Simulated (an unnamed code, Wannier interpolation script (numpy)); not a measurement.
# AlFe: cost and accuracy of the Hall conductivities

Cheaper and tighter settings are run for AlFe. Which results move, and what do they cost?

Main program and level: unnamed code; PBE, plane waves, spinors with spin–orbit coupling; Wannier interpolation.

This is a report of a sequence of runs, with most program output left out.

## 1. Starting point

Symmetry: Pm-3m, No. 221, cubic system. Conventional cell: a = 2.910 Å, b = 2.910 Å, c = 2.910 Å, α = 90.00°, β = 90.00°, γ = 90.00°. Nearest to Al lie 8 Fe at 2.52 Å. Fe has 8 Al at 2.52 Å nearest. Farther neighbours are not listed.

Structure file:

```cif
data_structure
_symmetry_space_group_name_H-M 'Pm-3m'
_symmetry_Int_Tables_number 221
_cell_length_a 2.9100
_cell_length_b 2.9100
_cell_length_c 2.9100
_cell_angle_alpha 90.000
_cell_angle_beta 90.000
_cell_angle_gamma 90.000
_cell_volume 24.64
loop_
_atom_site_label
_atom_site_type_symbol
_atom_site_symmetry_multiplicity
_atom_site_Wyckoff_symbol
_atom_site_fract_x
_atom_site_fract_y
_atom_site_fract_z
_atom_site_occupancy
Al1 Al 1 a 0.00000 0.00000 0.00000 1
Fe1 Fe 1 b 0.50000 0.50000 0.50000 1
```

The cell is taken from the Crystallography Open Database. 

## 2. SCF on spinors, the unnamed code

Without spin–orbit coupling the anomalous Hall conductivity of a collinear magnet vanishes, so the run uses two-component states. It also sets the energy scale for the windows of the Wannier step. With the coupling on, the direction of the moments lowers the symmetry and decides which components may be finite. A path through the zone is solved too, as a test for the model.

Starting order: parallel moments, majority spin along (0.00, 0.00, 1.00).

The input, input.yaml:

```yaml
crystal:
  lattice:
    - [2.91, 0.0, 0.0]
    - [0.0, 2.91, 0.0]
    - [0.0, 0.0, 2.91]
  atoms:
    - { symbol: Al, position: [0.0, 0.0, 0.0] }
    - { symbol: Fe, position: [0.5, 0.5, 0.5], spin: 2.8, spin_axis: [0.0, 0.0, 1.0] }
kpoints:
  mp_grid: { grid: [6, 6, 6] }
  band_path:
    path:
      - [0.0, 0.0, 0.0]
      - [0.0, 0.5, 0.0]
      - [0.5, 0.5, 0.0]
      - [0.0, 0.0, 0.0]
      - [0.5, 0.5, 0.5]
      - [0.0, 0.5, 0.0]
    npoints: 15
scf:
  occupations: { method: fermi_dirac, width: 0.05 }
  n_extra_bands: 17
  max_iter: 120
hamiltonian:
  xc: pbe
  pseudopotentials: { kind: nc_fr }
magnetization:
  noncollinear: true
  spin_orbit: true
basis:
  ecutwfc: 860.0
output:
  write_bands: true
  eigenvalues: true
checkpoint:
  write: ck
```

Command:

```bash
$ dft run input.yaml --threads 2 --pin off --max-ram 5120MiB --backend cpu --events-out ev --progress --plain --runs-dir out
```

Run time: 70 s. Hardware: 2 threads of Arm Neoverse N1, shared host; peak memory 0.41 GiB.

This step gave:

```
Fermi energy  : 13.50 eV
magnetization : 0.7460 μB
```

The largest moment ends at 0.74 μB, far under the largest typed one.

The cutoff lies under the one recommended for these potentials, to save time; total energies need not be converged at it.

## 3. Wannier functions

Hall sums need up to millions of k-points, far too many to solve directly. Wannier functions carry the Hamiltonian from a coarse mesh to any point. States in the frozen window are kept exactly on the mesh, and the wide outer window gives the s and p orbitals states to project on.

Trial orbitals: Al 3s, Al 3p, Fe 4s, Fe 4p and Fe 3d (26 spinor functions). The windows are counted from the Fermi energy of the run before: outer to 46.6 eV above it, frozen to 2.0 eV.

input.yaml, the sections that differ from step 2:

```yaml
kpoints:
  mp_grid: { grid: [6, 6, 6] }
checkpoint:
  read: ck
  post_process_only: true
output:
  wannier:
    kmesh: [4, 4, 4]
    projections:
      - { species: Al, l: s, shell: 3 }
      - { species: Al, l: p, shell: 3 }
      - { species: Fe, l: s, shell: 4 }
      - { species: Fe, l: p, shell: 4 }
      - { species: Fe, l: d, shell: 3 }
    seedname: w
    disentanglement:
      window: [3.09, 60.13]
      frozen_window: [3.09, 15.5]
      conv_tol: 1.0e-07
      mix: 1.0
    minimise: true
    conv_tol: 1.0e-05
    max_iter: 1500
    write_tb: true
    ahc: { kmesh: [16, 16, 16], sigma_tolerance_s_per_cm: 25.0 }
# crystal, scf, hamiltonian, magnetization, basis: as in step 2
```

Wall time 2.5 min (2 threads); peak memory 0.55 GiB; 4.8 min of CPU time.

This step gave:

```
gauge-invariant spread                         : 16.34 Å²
total spread                                   : 21.50 Å²
line searches of the spread                    : 72
subspace iterations                            : 44
mean miss of frozen states between mesh points : 0.03175 eV
```

The run warns that some states missed the solver's threshold; the test on the path below shows whether that reached the model.

## 4. Sums over the zone

The Berry curvature peaks sharply where spin–orbit coupling splits states near the Fermi energy, so the sum is repeated on finer meshes, and a temperature smooths the occupation step.

A script picks the subspace from the projections, lowers the spread by a short descent, and takes spin and orbital operators from the orthonormalised projections. Pairs of states closer than 0.02 eV are damped in the spin and orbital sums (the key broadening serves the optics alone). Meshes are rounded to multiples of the Wannier mesh, and the results are averaged over the point group, which imposes its zeros and equalities. The tops of the windows are set anew from the energies on the Wannier mesh. The key l_leaves_out drops the listed p shells from the orbital operator. Vectors are given as (σ_yz, σ_zx, σ_xy). The axis is that of the majority spin, which the programs print as a positive magnetization (up less down electrons); the magnetic moment of electrons points against their spin, so papers that count along it give the other sign.

The input, berry.in:

```
seed = w
model = projections
fermi_energy = 13.49553
temperature = 200
threads = 2
electrons = 11
moments = -0.000 0.000 -0.011  -0.000 0.000 0.745
meshes = 20 20 20  40 40 40  60 60 60
reduce_mesh = true
outer_window = 3.09 60.11
frozen_window = 3.09 15.50
subspace_iterations = 15
spread_steps = 150
start = atomic
l_leaves_out = 4  # p shells of the metals
broadening = 0.1
plane = -0.0 -0.5 -0.5  0 1 0  0 0 1
plane_points = 61
node_window = 0.2
node_mesh = 14
tight_binding_limit = true
bands_file = bands.tsv
path = 0 0 0  0 0.5 0  0.5 0.5 0  0 0 0  0.5 0.5 0.5  0 0.5 0
check_window = 1.5
```

Command:

```bash
$ python berry.py berry.in
```

The job ended after 67 s (2 threads; peak memory 0.24 GiB).

The model misses the run's bands near the Fermi energy by more than 50 meV r.m.s. or 400 meV, so its sums are not taken as properties.

Numbers from this step:

```yaml
least_singular_value_of_the_projections: 0.1065
miss_along_the_path_near_the_fermi_energy_r_m_s: 0.04234 eV
miss_along_the_path_near_the_fermi_energy_largest: 0.4280 eV
```

## 5. SCF on spinors, the unnamed code

The chain is run anew with the cutoff, the self-consistent mesh, the Wannier mesh and the top of the frozen window raised together, so their effects aren't told apart.

Starting order: parallel moments, majority spin along (0.00, 0.00, 1.00).

input.yaml, the sections that differ from step 3:

```yaml
kpoints:
  mp_grid: { grid: [7, 7, 7] }
  band_path:
    path:
      - [0.0, 0.0, 0.0]
      - [0.0, 0.5, 0.0]
      - [0.5, 0.5, 0.0]
      - [0.0, 0.0, 0.0]
      - [0.5, 0.5, 0.5]
      - [0.0, 0.5, 0.0]
    npoints: 15
basis:
  ecutwfc: 980.0
output:
  write_bands: true
  eigenvalues: true
checkpoint:
  write: ck
# crystal, scf, hamiltonian, magnetization: as in step 3
```

Command:

```bash
$ dft run input.yaml --threads 2 --pin off --max-ram 5120MiB --backend cpu --events-out ev --progress --plain --runs-dir out
```

Run time: 70 s. Hardware: 2 threads; peak memory 0.45 GiB; 2.3 min of CPU time.

Numbers from this step:

```yaml
fermi_energy: 13.60 eV
magnetization: 0.8165 μB
```

The largest moment ends at 0.84 μB, far under the largest typed one.

Against the run before, the free energy moves by -473 meV an atom.

## 6. Wannier functions

The Wannier step is made anew for this run.

Trial orbitals: Al 3s, Al 3p, Fe 4s, Fe 4p and Fe 3d (26 spinor functions). The windows are counted from the Fermi energy of the run before: outer to 46.6 eV above it, frozen to 3.0 eV.

input.yaml, the sections that differ from step 5:

```yaml
kpoints:
  mp_grid: { grid: [7, 7, 7] }
checkpoint:
  read: ck
  post_process_only: true
output:
  wannier:
    kmesh: [5, 5, 5]
    projections:
      - { species: Al, l: s, shell: 3 }
      - { species: Al, l: p, shell: 3 }
      - { species: Fe, l: s, shell: 4 }
      - { species: Fe, l: p, shell: 4 }
      - { species: Fe, l: d, shell: 3 }
    seedname: w
    disentanglement:
      window: [3.08, 60.23]
      frozen_window: [3.08, 16.6]
      conv_tol: 1.0e-07
      mix: 0.5
    minimise: true
    conv_tol: 1.0e-05
    max_iter: 1500
    write_tb: true
    ahc: { kmesh: [15, 15, 15], sigma_tolerance_s_per_cm: 10.0 }
# crystal, scf, hamiltonian, magnetization, basis: as in step 5
```

It took 4.1 min on 2 threads; peak memory 0.97 GiB.

Numbers from this step:

- gauge-invariant spread: 17.53 Å²
- total spread: 22.96 Å²
- line searches of the spread: 40
- subspace iterations: 109
- mean miss of frozen states between mesh points: 0.01300 eV

The run warns that some states missed the solver's threshold; the test on the path below shows whether that reached the model.

## 7. Berry-phase sums

The script again builds its own model from the overlaps and sums it.

The input, berry.in:

```
seed = w
model = projections
fermi_energy = 13.59540
temperature = 200
threads = 2
electrons = 11
moments = -0.000 0.000 -0.027  -0.000 0.000 0.840
meshes = 20 20 20  50 50 50  70 70 70
reduce_mesh = true
outer_window = 3.08 56.17
frozen_window = 3.08 16.60
subspace_iterations = 15
spread_steps = 150
start = atomic
broadening = 0.2
plane = -0.5 -0.5 -0.0  1 0 0  0 1 0
plane_points = 61
node_window = 0.2
node_mesh = 14
tight_binding_limit = true
bands_file = bands.tsv
path = 0 0 0  0 0.5 0  0.5 0.5 0  0 0 0  0.5 0.5 0.5  0 0.5 0
check_window = 1.5
```

Command:

```bash
$ python berry.py berry.in
```

Run time: 2 min. Hardware: 2 threads; peak memory 0.38 GiB; 3.5 min of CPU time.

Counting electrons on the dense mesh moves the Fermi energy by -23 meV from the typed one; the mesh and smearing of the self-consistent run and the miss of the model all enter. All sums of the script use the moved value.

The model follows the run's bands within 1.5 eV of the Fermi energy to 26 meV r.m.s. and 153 meV at worst, inside the 50 and 400 meV that were set as limits.

On the meshes from coarse to fine the Hall conductivity along the spin axis at 200 K reads 179, 434 and 295 S/cm. The last step changes it by about 47 %, so the sum is not converged.

On the meshes from coarse to fine the spin Hall component z:xy at 200 K reads 68, 146 and 126 (hbar/e) S/cm. The last step changes it by about 16 %, so the sum is not converged.

## 8. The state with spin–orbit coupling, the unnamed code

Starting order: parallel moments, majority spin along (0.00, 0.00, 1.00).

input.yaml, the sections that differ from step 6:

```yaml
kpoints:
  mp_grid: { grid: [9, 9, 9] }
  band_path:
    path:
      - [0.0, 0.0, 0.0]
      - [0.0, 0.5, 0.0]
      - [0.5, 0.5, 0.0]
      - [0.0, 0.0, 0.0]
      - [0.5, 0.5, 0.5]
      - [0.0, 0.5, 0.0]
    npoints: 15
basis:
  ecutwfc: 1220.0
output:
  write_bands: true
  eigenvalues: true
checkpoint:
  write: ck
# crystal, scf, hamiltonian, magnetization: as in step 6
```

Command:

```bash
$ dft run input.yaml --threads 2 --pin off --max-ram 5120MiB --backend cpu --events-out ev --progress --plain --runs-dir out
```

The job ended after 2.7 min (2 threads; peak memory 0.68 GiB; 5.3 min of CPU time).

This step gave:

* Fermi energy: 13.53 eV
* magnetization: 0.7115 μB

The largest moment ends at 0.73 μB, far under the largest typed one.

Against the run before, the free energy moves by -89 meV an atom.

## 9. Wannier functions

Trial orbitals: Al 3s, Al 3p, Fe 4s, Fe 4p and Fe 3d (26 spinor functions). The windows are counted from the Fermi energy of the run before: outer to 46.6 eV above it, frozen to 4.0 eV.

input.yaml, the sections that differ from step 8:

```yaml
kpoints:
  mp_grid: { grid: [9, 9, 9] }
checkpoint:
  read: ck
  post_process_only: true
output:
  wannier:
    kmesh: [6, 6, 6]
    projections:
      - { species: Al, l: s, shell: 3 }
      - { species: Al, l: p, shell: 3 }
      - { species: Fe, l: s, shell: 4 }
      - { species: Fe, l: p, shell: 4 }
      - { species: Fe, l: d, shell: 3 }
    seedname: w
    disentanglement:
      window: [3.08, 60.16]
      frozen_window: [3.08, 17.53]
      conv_tol: 1.0e-07
      mix: 1.0
    minimise: true
    conv_tol: 1.0e-05
    max_iter: 1500
    write_tb: true
    ahc: { kmesh: [18, 18, 18], sigma_tolerance_s_per_cm: 50.0 }
# crystal, scf, hamiltonian, magnetization, basis: as in step 8
```

The job ended after 6.1 min (2 threads; peak memory 2 GiB; 12 min of CPU time).

Numbers from this step:

- gauge-invariant spread: 18.52 Å²
- total spread: 24.44 Å²
- line searches of the spread: 61
- subspace iterations: 72
- mean miss of frozen states between mesh points: 0.01778 eV

The run warns that some states missed the solver's threshold; the test on the path below shows whether that reached the model.

## 10. Sums over the zone

The input, berry.in:

```
seed = w
model = projections
fermi_energy = 13.52501
temperature = 200
threads = 2
electrons = 11
moments = 0.000 0.000 -0.019  0.000 0.000 0.726
meshes = 18 18 18  42 42 42  60 60 60
reduce_mesh = true
outer_window = 3.08 60.12
frozen_window = 3.08 17.53
subspace_iterations = 15
spread_steps = 150
start = atomic
l_leaves_out = 4  # p shells of the metals
broadening = 0.2
plane = -0.0 -0.5 -0.5  0 1 0  0 0 1
plane_points = 61
node_window = 0.2
node_mesh = 14
tight_binding_limit = true
bands_file = bands.tsv
path = 0 0 0  0 0.5 0  0.5 0.5 0  0 0 0  0.5 0.5 0.5  0 0.5 0
check_window = 1.5
```

Command:

```bash
$ python berry.py berry.in
```

Elapsed: 95 s, on 2 threads; peak memory 0.66 GiB; 2.6 min of CPU time.

The model follows the run's bands within 1.5 eV of the Fermi energy to 7.7 meV r.m.s. and 92 meV at worst, inside the 50 and 400 meV that were set as limits.

On the meshes from coarse to fine the Hall conductivity along the spin axis at 200 K reads 60, 933 and 566 S/cm. The last step changes it by about 65 %, so the sum is not converged.

On the meshes from coarse to fine the spin Hall component z:xy at 200 K reads 84, 165 and 164 (hbar/e) S/cm. The last step changes it by under 1 %.

## 11. Trends

| run | Hall conductivity along the spin axis (S/cm) | spin Hall conductivity ((hbar/e) S/cm) | miss along the path near the Fermi energy, r.m.s. (eV) | core-minutes |
| --- | --- | --- | --- | --- |
| 980 eV, SCF 7×7×7, Wannier 5×5×5 | 295 | 126 | 0.0258 | 14 |
| 1220 eV, SCF 9×9×9, Wannier 6×6×6 | 566 | 164 | 0.00767 | 21 |

The runs together. The anomalous Hall conductivity by shift of the Fermi energy, zero at the neutral filling:

| shift of the Fermi energy (eV) | 980 eV, SCF 7×7×7, Wannier 5×5×5 (S/cm) | 1220 eV, SCF 9×9×9, Wannier 6×6×6 (S/cm) |
| --- | --- | --- |
| -1.50 | 369 | 215 |
| -1.40 | 732 | 418 |
| -1.35 | 1098 | 741 |
| -1.25 | 1186 | 476 |
| -1.20 | 564 | 429 |
| -1.10 | 287 | 555 |
| -1.00 | 553 | 561 |
| -0.95 | 632 | 801 |
| -0.85 | -464 | 73.5 |
| -0.75 | -632 | -661 |
| -0.70 | -811 | -898 |
| -0.60 | -1458 | -1685 |
| -0.55 | -1662 | -1677 |
| -0.45 | -1302 | -1309 |
| -0.35 | -736 | -640 |
| -0.30 | -553 | -513 |
| -0.20 | -498 | -425 |
| -0.10 | -593 | -235 |
| -0.05 | 1.2 | 242 |
| 0.00 | 295 | 566 |
| 0.05 | 374 | 493 |
| 0.10 | 477 | 396 |
| 0.20 | 429 | 226 |
| 0.30 | 314 | 203 |
| 0.35 | 319 | 156 |
| 0.45 | 222 | 79.4 |
| 0.55 | 127 | 60.7 |
| 0.60 | 136 | 7.5 |
| 0.70 | 58.1 | 39.1 |
| 0.75 | 8.9 | 70.7 |
| 0.85 | -320 | -59.8 |
| 0.95 | -268 | -28.7 |
| 1.00 | -134 | 81.8 |
| 1.10 | -115 | -149 |
| 1.20 | -65.3 | -200 |
| 1.25 | -67.5 | -122 |
| 1.35 | -71.9 | -86.7 |
| 1.40 | -72.7 | -70.8 |
| 1.50 | -72.2 | -26.8 |

## 12. What came out

```json
{
 "Hall conductivity along the spin axis, 980 eV, SCF 7×7×7, Wannier 5×5×5": "295 S/cm, in doubt",
 "Hall conductivity along the spin axis, 1220 eV, SCF 9×9×9, Wannier 6×6×6": "566 S/cm, in doubt"
}
```

Runs whose values don't stand are left out. From the first to the last of the runs compared the Hall conductivity along the spin axis goes from 295 to 566 S/cm, at 1.4 times the cost; the last two runs differ by about 271, less than the last mesh step of their own sums (367), so at the Fermi energy no effect of these settings is shown. In doubt for 980 eV, SCF 7×7×7, Wannier 5×5×5: the Hall value (not converged in the mesh) and the spin Hall value (not converged in the mesh). In doubt for 1220 eV, SCF 9×9×9, Wannier 6×6×6: the Hall value (not converged in the mesh) and the spin Hall value (on the coarsest mesh the averaging over the point group removed a part that isn't small against it). The key l_leaves_out is set in some of the runs alone, so the orbital Hall values in their logs rest on different operators. The spin Hall value goes 126? → 164? (? marks a value in doubt). Even the last cutoff lies under the one recommended for the potentials. The net moment goes 0.82 → 0.71 μB, and the miss along the path 26 → 7.7 meV. Only the intrinsic part is computed; wherever there are carriers, scattering adds side-jump and skew parts of either sign. The moments ended far under the typed ones, so the state and its Hall response may hang strongly on the settings.

[Logs and program files are shortened in this print: banners, set-up blocks, solver, clock and traceback lines can be left out without a mark of their own.]

[Logs are printed without paths, hosts, clocks, repeated set-up lines and the standing remarks that a program may print on its own settings, such as how far it seeks lower states.]

[Hosts, paths, dates, database ids (printed as entryN), source tags and the programs' standing remarks are cut or masked in the printed files.]

[Where a cell is said to come from a database of computed structures, the database is the Materials Project.]

[Lattice constants of own cells that a recipe calls measured were typed without a cited source.]
